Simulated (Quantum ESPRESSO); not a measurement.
# GaAs (F-43m): functionals and potentials for phonons

Aim: how far do the phonons of GaAs (F-43m) hang on the functional and the potentials?

Main program and level: Quantum ESPRESSO 7.5; DFT LDA, scalar-relativistic, plane waves, PseudoDojo norm-conserving pseudopotentials.

### Step 1. The structure

Symmetry: F-43m, No. 216, cubic system. The conventional cell has a = 5.654 Å, b = 5.654 Å, c = 5.654 Å, α = 90.00°, β = 90.00°, γ = 90.00°. Ga has 4 As at 2.45 Å nearest. As has 4 Ga at 2.45 Å nearest. Farther neighbours are not listed.

As a file:

```cif
data_structure
_symmetry_space_group_name_H-M 'F-43m'
_symmetry_Int_Tables_number 216
_cell_length_a 5.6537
_cell_length_b 5.6537
_cell_length_c 5.6537
_cell_angle_alpha 90.000
_cell_angle_beta 90.000
_cell_angle_gamma 90.000
_cell_volume 180.72
loop_
_atom_site_label
_atom_site_type_symbol
_atom_site_symmetry_multiplicity
_atom_site_Wyckoff_symbol
_atom_site_fract_x
_atom_site_fract_y
_atom_site_fract_z
_atom_site_occupancy
Ga1 Ga 4 a 0.00000 0.00000 0.00000 1
As1 As 4 d 0.25000 0.25000 0.75000 1
```

### Step 2. A probe with smearing

Before anything dear is run, a loose run with smearing shows whether this is a metal and how far the cell is from rest.

The input, probe.in:

```
&control
   calculation = 'scf'
   prefix = 'x'
   outdir = './tmp'
   pseudo_dir = './pseudo'
   tprnfor = .true.
   tstress = .true.
   verbosity = 'high'
/
&system
   ibrav = 0
   nat = 2
   ntyp = 2
   ecutwfc = 80.0
   occupations = 'smearing'
   smearing = 'gaussian'
   degauss = 0.01
/
&electrons
   conv_thr = 1.0d-07
   mixing_beta = 0.7
   electron_maxstep = 100
/
ATOMIC_SPECIES
 Ga     69.7230  Ga.upf
 As     74.9216  As.upf
CELL_PARAMETERS angstrom
     0.000000000    2.826850000    2.826850000
     2.826850000    0.000000000    2.826850000
     2.826850000    2.826850000    0.000000000
ATOMIC_POSITIONS crystal
 Ga     0.000000000   0.000000000   0.000000000
 As     0.250000000   0.250000000   0.250000000
K_POINTS automatic
 6 6 6 0 0 0
```

On the command line:

```bash
$ OMP_NUM_THREADS=1 mpirun -n 4 pw.x -nk 4 -in probe.in > probe.out
```

What it wrote:

```text
[banners, grids, parts of the stress and lines that vanish by symmetry left out]
Program PWSCF v.7.5
     Message from routine setup:
     using ibrav=0 with symmetry is DISCOURAGED, use correct ibrav instead
[...]
kinetic-energy cutoff     =      80.0000  Ry
     charge density cutoff     =     320.0000  Ry
     scf convergence threshold =      1.0E-07
[...]
Exchange-correlation= SLA  PW   NOGX NOGC
                           (   1   4   0   0   0   0   0)
[...]
24 Sym. Ops. (no inversion) found
[...]
(     0          1          0      )
                  (     0          0          1      )
[...]
( -0.0000000  1.0000000  0.0000000 )
                  ( -0.0000000  0.0000000  1.0000000 )
[...]
(     1          0         -1      )
                  (     0          0         -1      )
[...]
(  0.0000000  1.0000000 -0.0000000 )
[...]
(     1         -1          0      )
                  (     0         -1          0      )
[...]
(  0.0000000 -0.0000000  1.0000000 )
                  (  0.0000000 -1.0000000  0.0000000 )
[...]
number of k points=    16  Gaussian smearing, width (Ry)=  0.0100
[...]
End of self-consistent calculation
[...]
the Fermi energy is     8.6595 ev
!    total energy              =    -364.72231475 Ry
[...]
convergence has been achieved in   6 iterations
[...]
atom    1 type  1   force =    -0.00000000   -0.00000000   -0.00000000
     atom    2 type  2   force =    -0.00000000   -0.00000000   -0.00000000
[...]
Total force =     0.000000     Total SCF correction =     0.000000
[...]
total   stress  (Ry/bohr**3)                   (kbar)     P=      -21.10
[...]
XML data file, charge density, pseudopotentials, collected wavefunctions

   JOB DONE.
```

Wall time 5.1 s (4 MPI ranks of Intel Xeon at 2.70GHz, shared host).

Read from the output:

```yaml
volume_per_atom: 22.59 Å³
pressure: -2.110 GPa
gap_on_the_k_mesh: 0.2761 eV
```

A gap of 0.28 eV on this mesh is too small to trust, so smearing is kept; the start stands at -2.1 GPa.

### Step 3. Relaxation

The relaxation runs at a cutoff a fifth above that of the response, since stress converges more slowly with the basis than frequencies do. Forces and stress are brought to rest with tight thresholds.

The input, relax.in:

```
&control
   calculation = 'vc-relax'
   prefix = 'x'
   outdir = './tmp'
   pseudo_dir = './pseudo'
   tprnfor = .true.
   tstress = .true.
   forc_conv_thr = 2.0d-05
   etot_conv_thr = 1.0d-07
   nstep = 40
/
&system
   ibrav = 0
   nat = 2
   ntyp = 2
   ecutwfc = 96
   occupations = 'smearing'
   smearing = 'gaussian'
   degauss = 0.002
/
&electrons
   conv_thr = 1.0d-11
   mixing_beta = 0.7
   electron_maxstep = 100
/
&ions
/
&cell
   press_conv_thr = 0.2
/
ATOMIC_SPECIES
 Ga     69.7230  Ga.upf
 As     74.9216  As.upf
CELL_PARAMETERS angstrom
     0.000000000    2.826850000    2.826850000
     2.826850000    0.000000000    2.826850000
     2.826850000    2.826850000    0.000000000
ATOMIC_POSITIONS crystal
 Ga     0.000000000   0.000000000   0.000000000
 As     0.250000000   0.250000000   0.250000000
K_POINTS automatic
 10 10 10 0 0 0
```

On the command line:

```bash
$ OMP_NUM_THREADS=1 mpirun -n 4 pw.x -nk 4 -in relax.in > relax.out
```

What it wrote:

```text
[banners, grids, parts of the stress and lines that vanish by symmetry left out]
[banner, memory and clock lines left out]
Program PWSCF v.7.5

[...]
kinetic-energy cutoff     =      96.0000  Ry
     charge density cutoff     =     384.0000  Ry
     scf convergence threshold =      1.0E-11
[...]
energy convergence thresh.=      1.0E-07
     force convergence thresh. =      2.0E-05
     press convergence thresh. =      2.0E-01
     Exchange-correlation= SLA  PW   NOGX NOGC
                           (   1   4   0   0   0   0   0)
[...]
24 Sym. Ops. (no inversion) found
[...]
number of k points=    47  Gaussian smearing, width (Ry)=  0.0020
[...]
End of self-consistent calculation
[...]
the Fermi energy is     8.6222 ev
!    total energy              =    -364.72441489 Ry
[...]
convergence has been achieved in   9 iterations
[...]
atom    1 type  1   force =     0.00000000    0.00000000    0.00000000
     atom    2 type  2   force =     0.00000000    0.00000000    0.00000000
     Total force =     0.000000     Total SCF correction =     0.000000
[...]
total   stress  (Ry/bohr**3)                   (kbar)     P=      -19.61
[...]
number of bfgs steps    =   0
[...]
CELL_PARAMETERS (angstrom)
[...]
ATOMIC_POSITIONS (crystal)
Ga               0.0000000000        0.0000000000       -0.0000000000
As               0.2500000000        0.2500000000        0.2500000000
[...]
New effective cutoffs (rho, wfc):  385.78   96.64
[...]
End of self-consistent calculation
[...]
the Fermi energy is     8.7793 ev
!    total energy              =    -364.72475129 Ry
[...]
convergence has been achieved in   6 iterations
[...]
atom    1 type  1   force =     0.00000000    0.00000000    0.00000000
     atom    2 type  2   force =    -0.00000000    0.00000000    0.00000000
     Total force =     0.000000     Total SCF correction =     0.000000
[...]
total   stress  (Ry/bohr**3)                   (kbar)     P=      -12.92
[...]
number of bfgs steps    =   1
[...]
CELL_PARAMETERS (angstrom)
[...]
ATOMIC_POSITIONS (crystal)
Ga               0.0000000000        0.0000000000       -0.0000000000
As               0.2500000000        0.2500000000        0.2500000000
[...]
New effective cutoffs (rho, wfc):  389.67   97.62
[...]
End of self-consistent calculation
[...]
the Fermi energy is     9.0869 ev
!    total energy              =    -364.72498579 Ry
[...]
convergence has been achieved in   8 iterations
[...]
atom    1 type  1   force =     0.00000000    0.00000000    0.00000000
     atom    2 type  2   force =     0.00000000    0.00000000    0.00000000
     Total force =     0.000000     Total SCF correction =     0.000000
[...]
total   stress  (Ry/bohr**3)                   (kbar)     P=       -2.21
[...]
number of bfgs steps    =   2
[...]
CELL_PARAMETERS (angstrom)
[...]
ATOMIC_POSITIONS (crystal)
[...]
New effective cutoffs (rho, wfc):  390.47   97.82
[...]
End of self-consistent calculation
[...]
the Fermi energy is     9.1501 ev
!    total energy              =    -364.72499244 Ry
[...]
convergence has been achieved in   7 iterations
[...]
atom    1 type  1   force =    -0.00000000    0.00000000    0.00000000
     atom    2 type  2   force =     0.00000000   -0.00000000   -0.00000000
     Total force =     0.000000     Total SCF correction =     0.000000
[...]
total   stress  (Ry/bohr**3)                   (kbar)     P=        0.07
[...]
number of bfgs steps    =   3
[...]
CELL_PARAMETERS (angstrom)
[...]
ATOMIC_POSITIONS (crystal)
[...]
New effective cutoffs (rho, wfc):  390.45   97.81
[...]
End of self-consistent calculation
[...]
the Fermi energy is     9.1481 ev
!    total energy              =    -364.72499245 Ry
[...]
convergence has been achieved in   6 iterations
[...]
atom    1 type  1   force =    -0.00000000   -0.00000000   -0.00000000
     atom    2 type  2   force =     0.00000000    0.00000000    0.00000000
     Total force =     0.000000     Total SCF correction =     0.000000
[...]
total   stress  (Ry/bohr**3)                   (kbar)     P=       -0.00
[...]
bfgs converged in   5 scf cycles and   4 bfgs steps
[...]
End of BFGS Geometry Optimization
     Final enthalpy           =    -364.7249924494 Ry
     File ./tmp/x.bfgs deleted, as requested
[...]
CELL_PARAMETERS (angstrom)
[...]
ATOMIC_POSITIONS (crystal)
Ga               0.0000000000        0.0000000000       -0.0000000000
As               0.2500000000        0.2500000000        0.2500000000
[...]
Final scf calculation at the relaxed structure.
[...]
kinetic-energy cutoff     =      96.0000  Ry
     charge density cutoff     =     384.0000  Ry
     scf convergence threshold =      1.0E-13
[...]
press convergence thresh. =      2.0E-01
     Exchange-correlation= SLA  PW   NOGX NOGC
                           (   1   4   0   0   0   0   0)
[...]
24 Sym. Ops. (no inversion) found
[...]
number of k points=    47  Gaussian smearing, width (Ry)=  0.0020
[...]
End of self-consistent calculation
[...]
the Fermi energy is     9.1481 ev
!    total energy              =    -364.72498639 Ry
[...]
convergence has been achieved in  11 iterations
[...]
atom    1 type  1   force =     0.00000000    0.00000000    0.00000000
     atom    2 type  2   force =     0.00000000    0.00000000    0.00000000
     Total force =     0.000000     Total SCF correction =     0.000000
[...]
total   stress  (Ry/bohr**3)                   (kbar)     P=       -0.03
[...]
XML data file, charge density, pseudopotentials, collected wavefunctions
```

It took 81 s on 4 MPI ranks.

The steps of the relaxation:

| step | energy less that of the first step (eV) | largest force (eV/Å) | pressure (GPa) | volume (Å³) |
| --- | --- | --- | --- | --- |
| 1 | 0.0000 | 0.0000 | -1.96 | 45.18 |
| 2 | -0.0046 | 0.0000 | -1.29 | 44.73 |
| 3 | -0.0078 | 0.0000 | -0.22 | 44.06 |
| 4 | -0.0079 | 0.0000 | 0.01 | 43.92 |
| 5 | -0.0079 | 0.0000 | 0.00 | 43.93 |
| 6 | -0.0078 | 0.0000 | 0.00 | 43.93 |

| conventional cell, symmetrised | before | after | change |
| --- | --- | --- | --- |
| a (Å) | 5.654 | 5.601 | -0.9 % |
| b (Å) | 5.654 | 5.601 | -0.9 % |
| c (Å) | 5.654 | 5.601 | -0.9 % |
| volume (Å³/atom) | 22.59 | 21.96 | -2.8 % |

Final coordinates:

```cif
data_structure
_symmetry_space_group_name_H-M 'P 1'
_symmetry_Int_Tables_number 1
_cell_length_a 3.9605
_cell_length_b 3.9605
_cell_length_c 3.9605
_cell_angle_alpha 60.000
_cell_angle_beta 60.000
_cell_angle_gamma 60.000
_cell_volume 43.93
loop_
_atom_site_label
_atom_site_type_symbol
_atom_site_fract_x
_atom_site_fract_y
_atom_site_fract_z
_atom_site_occupancy
Ga1 Ga 0.00000 0.00000 0.00000 1
As2 As 0.25000 0.25000 0.25000 1
```

The last row of the table of steps is pw.x's closing run on a basis chosen anew for the final cell, so its energy can jump.

Numbers from this step:

- volume per atom: 21.96 Å³
- pressure: -0.003000 GPa
- gap on the k-mesh: 0.4919 eV

The volume changes by -2.8 % from the cell with which this run began.

### Step 4. Ground state

The response is built on this ground state, so it is converged far tighter than an energy would need. Smearing stays on, as the first look found no gap above 0.3 eV.

The input, scf.in:

```
&control
   calculation = 'scf'
   prefix = 'x'
   outdir = './tmp'
   pseudo_dir = './pseudo'
   tprnfor = .true.
   tstress = .true.
/
&system
   ibrav = 0
   nat = 2
   ntyp = 2
   ecutwfc = 80.0
   occupations = 'smearing'
   smearing = 'gaussian'
   degauss = 0.002
/
&electrons
   conv_thr = 1.0d-12
   mixing_beta = 0.7
   electron_maxstep = 100
/
ATOMIC_SPECIES
 Ga     69.7230  Ga.upf
 As     74.9216  As.upf
CELL_PARAMETERS angstrom
     0.000000000    2.800519974    2.800519974
     2.800519974    0.000000000    2.800519974
     2.800519974    2.800519974    0.000000000
ATOMIC_POSITIONS crystal
 Ga     0.000000000   0.000000000   0.000000000
 As     0.250000000   0.250000000   0.250000000
K_POINTS automatic
 10 10 10 0 0 0
```

On the command line:

```bash
$ OMP_NUM_THREADS=1 mpirun -n 4 pw.x -nk 4 -in scf.in > scf.out
```

What it wrote:

```text
[banners, grids, parts of the stress and lines that vanish by symmetry left out]
[banner, memory and clock lines left out]
Program PWSCF v.7.5

[...]
kinetic-energy cutoff     =      80.0000  Ry
     charge density cutoff     =     320.0000  Ry
     scf convergence threshold =      1.0E-12
[...]
Exchange-correlation= SLA  PW   NOGX NOGC
                           (   1   4   0   0   0   0   0)
[...]
24 Sym. Ops. (no inversion) found
[...]
number of k points=    47  Gaussian smearing, width (Ry)=  0.0020
[...]
End of self-consistent calculation
[...]
the Fermi energy is     9.1481 ev
!    total energy              =    -364.72483541 Ry
[...]
convergence has been achieved in  10 iterations
[...]
atom    1 type  1   force =     0.00000000    0.00000000    0.00000000
     atom    2 type  2   force =     0.00000000    0.00000000    0.00000000
     Total force =     0.000000     Total SCF correction =     0.000000
[...]
total   stress  (Ry/bohr**3)                   (kbar)     P=       -1.46
[...]
XML data file, charge density, pseudopotentials, collected wavefunctions
```

The job ended after 15 s (4 MPI ranks; 60 s of CPU time).

Numbers from this step:

| Property | Result |
| --- | --- |
| pressure | -0.146 GPa |
| gap on the k-mesh | 0.4918 eV |

The cell stands at -0.15 GPa, close enough for phonons.

### Step 5. Ground state

The smeared run left no partial occupations, so the cell has a gap; with fixed occupations the field response becomes possible.

scf.in, as its differences from that of step 4:

```diff
@@ -13,5 +13,4 @@
    ecutwfc = 80.0
-   occupations = 'smearing'
-   smearing = 'gaussian'
-   degauss = 0.002
+   occupations = 'fixed'
+   nbnd = 16
 /
```

What it wrote:

```text
[banners, grids, parts of the stress and lines that vanish by symmetry left out]
[banner, memory and clock lines left out]
Program PWSCF v.7.5

[...]
kinetic-energy cutoff     =      80.0000  Ry
     charge density cutoff     =     320.0000  Ry
     scf convergence threshold =      1.0E-12
[...]
Exchange-correlation= SLA  PW   NOGX NOGC
                           (   1   4   0   0   0   0   0)
[...]
24 Sym. Ops. (no inversion) found
[...]
number of k points=    47
[...]
End of self-consistent calculation
[...]
highest occupied, lowest unoccupied level (ev):     8.8869    9.3787
!    total energy              =    -364.72483541 Ry
[...]
convergence has been achieved in  10 iterations
[...]
atom    1 type  1   force =     0.00000000    0.00000000   -0.00000000
     atom    2 type  2   force =    -0.00000000   -0.00000000    0.00000000
     Total force =     0.000000     Total SCF correction =     0.000000
[...]
total   stress  (Ry/bohr**3)                   (kbar)     P=       -1.46
[...]
XML data file, charge density, pseudopotentials, collected wavefunctions
```

The job ended after 19 s (4 MPI ranks; 76 s of CPU time).

(Continued in part 2 of 4.)

[Host names and launcher messages were left out of these logs when they were recorded.]

[Logs are printed without paths, hosts, clocks, repeated set-up lines and the standing remarks that a program may print on its own settings, such as how far it seeks lower states.]

[Hosts, paths, dates, database ids (printed as entryN), source tags and the programs' standing remarks are cut or masked in the printed files.]
